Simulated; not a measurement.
# Angle-resolved view of monolayer MgCl2, part 3 of 3

Wanted: the bands by layer, the work function or ionisation potential, and valence spectra of monolayer MgCl2.

DFT, r2SCAN, plane-wave PAW, default files, scalar-relativistic (the session's first sound run).

So far, gap on the k-mesh (eV): step 2 (the crystal that the slab is cut from) 5.05.

### 5. With PBEsol

This step: DFT, PBEsol, plane-wave PAW, default files, scalar-relativistic.

The run is repeated with PBEsol on the same cell, to see how much the levels hang on the functional.

input.yaml reads:

```yaml
crystal:
  lattice:
    - [6.2308170609, 0.0, 0.0]
    - [0.0, 3.5996112719, 0.0]
    - [0.0, 0.0, 18.5540653303]
  atoms:
    - { symbol: Cl, position: [0.25, 0.0, 0.5953352542] }
    - { symbol: Cl, position: [0.75, 0.5, 0.559964378] }
    - { symbol: Mg, position: [0.5, 0.0, 0.5] }
    - { symbol: Mg, position: [0.0, 0.0, 0.5] }
    - { symbol: Cl, position: [0.25, 0.5, 0.440035622] }
    - { symbol: Cl, position: [0.75, 0.0, 0.4046647458] }
kpoints:
  mp_grid: { grid: [4, 8, 1] }
scf:
  occupations: { method: fermi_dirac, width: 0.02 }
  n_extra_bands: 8
hamiltonian:
  xc: pbesol
  pseudopotentials: { kind: paw }
output:
  forces: true
  write_potential: true
  volumetric_format: []
  eigenstates:
    kpoints:
      - [0.5, 0.0, 0.0]
      - [0.4375, 0.0, 0.0]
      - [0.375, 0.0, 0.0]
      - [0.3125, 0.0, 0.0]
      - [0.25, 0.0, 0.0]
      - [0.1875, 0.0, 0.0]
      # [... 40 more points ...]
      - [0.5, 0.0625, 0.0]
      - [0.5, 0.03125, 0.0]
    e_range: [-8.0, 6.0]
    unfold:
      supercell_matrix: [[1, 0, 0], [0, 1, 0], [0, 0, 1]]
      layers:
        axis: 3
        edges: [0.188638, 0.43706, 0.469896, 0.530104, 0.56294, 0.811362]
```

The run is started by

```bash
$ dft run input.yaml --threads 2 --pin off --max-ram 4096MiB --backend cpu --events-out ev --progress --plain --runs-dir out
```

Numbers of over 12 decimals in the logs are rounded to 6 here.

Output:

```text
[...]
Crystal: 6 atoms, lattice volume = 416.140 Å³
Basis set: ecut = 420 eV, 8055 PW (Γ), exchange–correlation on 90×50×250 points (8 copies of the dense FFT grid, shifted against one another)
Bands: 32, of which v1, the nominal top of the filled ones, is band 24 counted from 1 (23 counted from 0)
Symmetry: 8 space group operations
[...]
k-points: 15 of 32
[...]
SCF iter   1: F=—  HF=-8077.698277 eV  |F-HF|=—  |Δ(HF+E_count)|=         —  Δρ=2.23e-3  dr2=2.92e-2  ethr=1.77e-3  ⟨swp⟩=14.9  Hψ=3229  notcnv=0  defer=1
[...]
SCF iter   7: F=-8077.691489 eV  HF=-8077.691488 eV  |F-HF|=2.58e-8  |Δ(HF+E_count)|=   2.34e-7  Δρ=1.71e-6  dr2=9.73e-9  ethr=2.08e-10  ⟨swp⟩=13.3  Hψ=3440  notcnv=0
SCF 1 converged in 7 iterations: F = -8077.691489 eV  dr2 = 9.73e-9
[...]
SCF converged after 7 iterations
Free energy (F): -8077.691489 eV
[...]
Internal energy: -8077.691489 eV  (E = F + TS)
E sigma→0 (E₀):  -8077.691489 eV
Fermi energy:    -1.989937 eV
[...]
--- Forces (eV/Å), atoms counted from 1 ---
  atom   1  Cl     0.00000000     0.00000000     0.00546564
  atom   2  Cl     0.00000000     0.00000000     0.00982116
  atom   3  Mg    -0.00000000     0.00000000     0.00000000
  atom   4  Mg     0.00000000     0.00000000     0.00000000
  atom   5  Cl     0.00000000     0.00000000    -0.00982116
  atom   6  Cl     0.00000000     0.00000000    -0.00546564
  max |Σ_I F_I| component: 1.73e-18 eV/Å
--- Band table (eV; the first three rows and the last of 15) ---
  k-point 0: bands = [... 20 lower, -5.3538, -5.3309, -4.4349, -4.2524, 0.2690, 1.3316, 2.1852, 2.4025, ... 4 higher]
  k-point 1: bands = [... 20 lower, -5.4071, -5.3118, -4.6089, -4.5314, 0.7196, 1.9215, 2.1948, 2.8149, ... 4 higher]
  k-point 2: bands = [... 20 lower, -5.5217, -5.4211, -5.0328, -4.8842, 1.6365, 2.0599, 3.1984, 3.3010, ... 4 higher]
  k-point 14: bands = [... 20 lower, -5.5405, -5.5405, -5.2521, -5.2521, 1.4610, 1.4610, 2.3448, 2.3448, ... 4 higher]
```

Run time: 21 s. Hardware: 2 threads of Arm Neoverse V2, shared host; peak memory 0.68 GiB.

Numbers from this step:

```
free energy                                                         : -8077.6915 eV
Fermi energy                                                        : -1.990 eV
gap on the k-mesh                                                   : 4.521 eV
ionisation potential, upper face                                    : 7.556 eV
upper vacuum level less the lowest empty level (Kohn–Sham affinity) : 3.035 eV
ionisation potential, lower face                                    : 7.556 eV
```

A(k,E), total over k along the path and E. Zero: valence-band maximum.

Values in eV⁻¹, 12 rows by 16 columns, each cell a mean:
```
2.2 3.1 3.0 2.9 2.7 1.3 1.6 1.8 1.8 2.2 1.7 1.7 1.9 1.9 1.8 2.0
1.5 1.0 1.3 1.4 1.2 1.6 1.1 0.9 0.9 1.4 1.9 1.9 1.7 1.6 1.8 1.7
0.3 0.9 0.9 0.9 0.6 0.1 0.0 0.1 0.1 0.1 0.1 0.1 0.1 0.1 0.1 0.2
0.0 0.1 0.1 0.1 0.0 0.0 0.0 0.0 0.0 0.0 0.0 0.0 0.0 0.0 0.0 0.0
0.0 0.0 0.0 0.0 0.0 0.0 0.0 0.0 0.0 0.0 0.0 0.0 0.0 0.0 0.0 0.0
0.0 0.1 0.1 0.0 0.0 0.0 0.0 0.0 0.0 0.0 0.0 0.0 0.0 0.0 0.0 0.0
0.6 0.8 0.9 0.5 0.2 0.1 0.1 0.1 0.1 0.1 0.1 0.1 0.1 0.1 0.2 0.5
2.6 2.5 2.9 3.4 3.2 2.4 1.7 1.3 1.2 1.6 1.9 1.9 2.0 2.3 2.8 2.7
3.8 3.8 3.2 2.7 2.5 3.2 3.9 4.8 4.9 5.1 5.1 4.9 4.4 3.3 2.7 3.6
2.1 2.1 2.1 2.5 3.3 3.1 2.7 2.7 2.6 1.7 1.3 1.4 2.1 3.2 3.5 2.4
1.7 1.7 1.6 1.6 1.7 2.0 2.3 1.4 1.3 1.5 1.6 2.0 2.1 1.9 1.6 1.7
0.1 0.1 0.2 0.2 0.1 0.1 0.2 0.6 0.7 0.8 0.8 0.4 0.1 0.1 0.1 0.1
```
Columns: k along the path (Å⁻¹) from 0 to 2.75 (not evenly spaced); rows upwards: E (eV) from -5.44 to 7.47.

Peaks of A(k,E) at the labelled points: for each region the eleven nearest the zero at most, each over 6 % of that point's highest, and the highest may be left out; weight and spread sum the levels within three half widths or 0.3 eV, so near peaks share levels. Peaks of the spectral function, the first 40 of 109 rows:

```tsv
point	weight on	E (eV)	A (1/eV)	weight near the peak	rms spread of levels (eV)
X	total	-3.56	7.965	2	0
X	total	-2.6	8.281	2	0
X	total	-1.96	14.3	4	0.029
X	total	-1.08	8.176	2	0
X	total	-0.14	8.054	2	0
X	total	5.6	7.95	2	0
X	total	7.1	8.126	2	0
X	top	-3.56	1.823	0.456	0
X	top	-2.6	2.224	0.536	0
X	top	-1.94	4.126	1.142	0.027
X	top	-1.08	2.659	0.65	0
X	top	-0.14	3.509	0.875	0
X	top	5.6	1.471	0.369	0
X	top	7.1	1.677	0.405	0
X	middle	-3.56	1.962	0.496	0
X	middle	-2.6	1.505	0.368	0
X	middle	-1.98	1.412	0.372	0.024
X	middle	-1.08	1.085	0.268	0
X	middle	5.6	2.516	0.634	0
X	middle	7.1	2.712	0.68	0
Γ	total	-4.28	4.065	1	0
Γ	total	-3.46	4.2	1	0
Γ	total	-2.92	4.669	2	0.105
Γ	total	-2.72	4.694	2	0.105
Γ	total	-2.14	4.532	2	0.137
Γ	total	-1.88	4.533	2	0.137
Γ	total	-1.12	13.74	4	0.036
Γ	total	-0.18	4.781	2	0.091
Γ	total	0	4.71	2	0.091
Γ	total	4.52	4.03	1	0
Γ	total	5.58	4.084	1	0
Γ	top	-4.28	0.887	0.217	0
Γ	top	-3.46	1.144	0.272	0
Γ	top	-2.92	1.392	0.578	0.104
Γ	top	-2.72	1.299	0.578	0.104
Γ	top	-2.14	0.938	0.399	0.137
Γ	top	-1.88	0.929	0.399	0.137
Γ	top	-1.12	4.576	1.335	0.036
Γ	top	-0.18	2.08	0.872	0.091
Γ	top	0	2.025	0.872	0.091
```

From the valence-band maximum. Table of planar mean, electrostatic potential by z:

z (Å), planar mean, electrostatic potential (eV) and a bar from the least value:
```
        0       7.56 ##############################
        1       7.56 ##############################
        2       7.56 ##############################
        3       7.56 ##############################
        4       7.56 ##############################
        5       7.55 ##############################
        6       7.43 ##############################
        7       3.77 #####################
        8      -2.76 #######
        9      -5.69 
       10      -2.51 #######
       11      -0.96 ###########
       12       6.67 ############################
       13       7.53 ##############################
       14       7.56 ##############################
       15       7.56 ##############################
       16       7.56 ##############################
       17       7.56 ##############################
       18       7.56 ##############################
```

Levels are drawn here with a half width of 0.08 eV, so heights of A(k,E) don't compare between steps with other widths.

The two runs compared:

```tsv
quantity	this run	base run	difference
ionisation potential, upper face (eV)	7.5563	7.9343	-0.378
upper vacuum level less the lowest empty level (Kohn–Sham affinity) (eV)	3.0349	2.4711	0.564
gap on the k-mesh (eV)	4.5214	5.4632	-0.942
```

One result that differs is the upper vacuum level less the lowest empty level (Kohn–Sham affinity), 3.03 eV against 2.47 eV.

### 6. Maps in the surface zone

This step: DFT, r2SCAN, plane-wave PAW, default files, scalar-relativistic.

Analysers record intensity over the zone at fixed energy, so the same weights are taken on a square grid of wave vectors.

input.yaml, the sections that differ from step 5:

```yaml
hamiltonian:
  xc: r2scan
  pseudopotentials: { kind: paw }
output:
  forces: true
  write_potential: true
  volumetric_format: []
  eigenstates:
    kpoints:
      - [-0.0531486, 0.3915845, 0.0]
      - [0.078495, 0.3915845, 0.0]
      - [0.2101386, 0.3915845, 0.0]
      - [0.3417821, 0.3915845, 0.0]
      - [0.4734257, 0.3915845, 0.0]
      - [-0.3949307, 0.3915845, 0.0]
      # [... 73 more points ...]
      - [-0.1316436, 0.0, 0.0]
      - [0.0, 0.0, 0.0]
    e_range: [-3.0, 1.5]
    unfold:
      supercell_matrix: [[1, 0, 0], [0, 1, 0], [0, 0, 1]]
      layers:
        axis: 3
        edges: [0.188638, 0.43706, 0.469896, 0.530104, 0.56294, 0.811362]
# crystal, kpoints, scf: as in step 5
```

Output:

```text
[...]
Crystal: 6 atoms, lattice volume = 416.140 Å³
Basis set: ecut = 500 eV, 10609 PW (Γ), exchange–correlation on 192×108×576 points (64 copies of the dense FFT grid, shifted against one another)
Bands: 32, of which v1, the nominal top of the filled ones, is band 24 counted from 1 (23 counted from 0)
Symmetry: 8 space group operations
[...]
k-points: 15 of 32
[...]
SCF iter   1: F=—  HF=-8198.804170 eV  |F-HF|=—  |Δ(HF+E_count)|=         —  Δρ=3.37e-3  dr2=4.00e-2  dr2_τ=2.32e-2  ethr=1.77e-3  ⟨swp⟩=13.3  Hψ=3115  notcnv=0  defer=1
[...]
SCF iter   7: F=-8198.879009 eV  HF=-8198.879009 eV  |F-HF|=4.39e-9  |Δ(HF+E_count)|=   4.27e-8  Δρ=1.14e-6  dr2=3.40e-9  dr2_τ=9.44e-10  ethr=2.08e-10  ⟨swp⟩=21.1  Hψ=3940  notcnv=0
SCF 1 converged in 7 iterations: F = -8198.879009 eV  dr2 = 3.40e-9
[...]
SCF converged after 7 iterations
Free energy (F): -8198.879009 eV
[...]
Internal energy: -8198.879009 eV  (E = F + TS)
E sigma→0 (E₀):  -8198.879009 eV
Fermi energy:    -1.871303 eV
[...]
--- Forces (eV/Å), atoms counted from 1 ---
  atom   1  Cl     0.00000000     0.00000000     0.02218078
  atom   2  Cl     0.00000000     0.00000000     0.01445931
  atom   3  Mg     0.00000000     0.00000000     0.00000000
  atom   4  Mg     0.00000000     0.00000000     0.00000000
  atom   5  Cl     0.00000000     0.00000000    -0.01445931
  atom   6  Cl     0.00000000     0.00000000    -0.02218078
  max |Σ_I F_I| component: 3.47e-18 eV/Å
--- Band table (eV; the first three rows and the last of 15) ---
  k-point 0: bands = [... 20 lower, -5.7447, -5.7312, -4.7841, -4.6047, 0.8584, 1.8695, 2.6719, 2.8445, ... 4 higher]
  k-point 1: bands = [... 20 lower, -5.8065, -5.7091, -4.9579, -4.8743, 1.3104, 2.4660, 2.6902, 3.2588, ... 4 higher]
  k-point 2: bands = [... 20 lower, -5.9236, -5.8111, -5.3799, -5.2452, 2.2368, 2.5682, 3.7298, 3.7862, ... 4 higher]
  k-point 14: bands = [... 20 lower, -5.9268, -5.9268, -5.6218, -5.6218, 1.9621, 1.9621, 2.8378, 2.8378, ... 4 higher]
```

It took 57 s on 2 threads; peak memory 1.5 GiB.

This step gave:

* free energy: -8198.8790 eV
* Fermi energy: -1.871 eV
* gap on the k-mesh: 5.463 eV
* ionisation potential, upper face: 7.934 eV
* upper vacuum level less the lowest empty level (Kohn–Sham affinity): 2.471 eV
* ionisation potential, lower face: 7.934 eV

Between step 5 and this run (r2SCAN and cutoff 500 eV) the value for the gap on the k-mesh moves from 4.52 eV to 5.46 eV.

### 7. Summary of results

```
ionisation potential          : 7.93 eV
electron affinity (Kohn–Sham) : 2.47 eV
```

In words: The valence top of monolayer MgCl2 lies 7.93 eV below the vacuum and the lowest empty level 2.47 eV. The gap on the path is direct at Γ. The scalar-relativistic gap is 0.42 eV wider than in the crystal as given, the usual direction, since the bands that disperse along the stacking narrow in few sheets; relaxation of the sheet may add to it. At 21.2 eV the valence spectrum has its highest listed peaks within 10.8 eV at 0.3 eV (Cl 3p), 1.3 eV (Cl 3p), 2.5 eV (Cl 3p) and 3.3 eV (Cl 3p). At 1486.7 eV the valence spectrum has its highest listed peaks within 13 eV at 0.3 eV (Cl 3p), 1.3 eV (Cl 3p), 2.5 eV (Cl 3p) and 3.4 eV (Cl 3p), and the deeper Cl 3s line at 13.7 eV is higher still. The shell named is the one with most of the intensity, cross sections included, not always the one with most states there. In the main run, from 1486.7 eV towards hard X-rays the Cl 3s share grows by 27 points, as its cross section falls more slowly with photon energy than those of the shells it gains on. With PBEsol, the ionisation potential moves from 7.93 to 7.56 eV. The structure comes from a computed Materials Project entry, not from a measurement. The affinity uses the Kohn–Sham gap, which is too small, so the true affinity is lower and the true ionisation potential usually higher.

[Logs are printed without paths, hosts, clocks, repeated set-up lines and the standing remarks that a program may print on its own settings, such as how far it seeks lower states.]

[Hosts, paths, dates, database ids (printed as entryN), source tags and the programs' standing remarks are cut or masked in the printed files.]

[Maps of the electrostatic potential energy from the program leave out the sawtooth potential of an applied field or a dipole correction, so their vacuum need not be flat; work functions include it.]
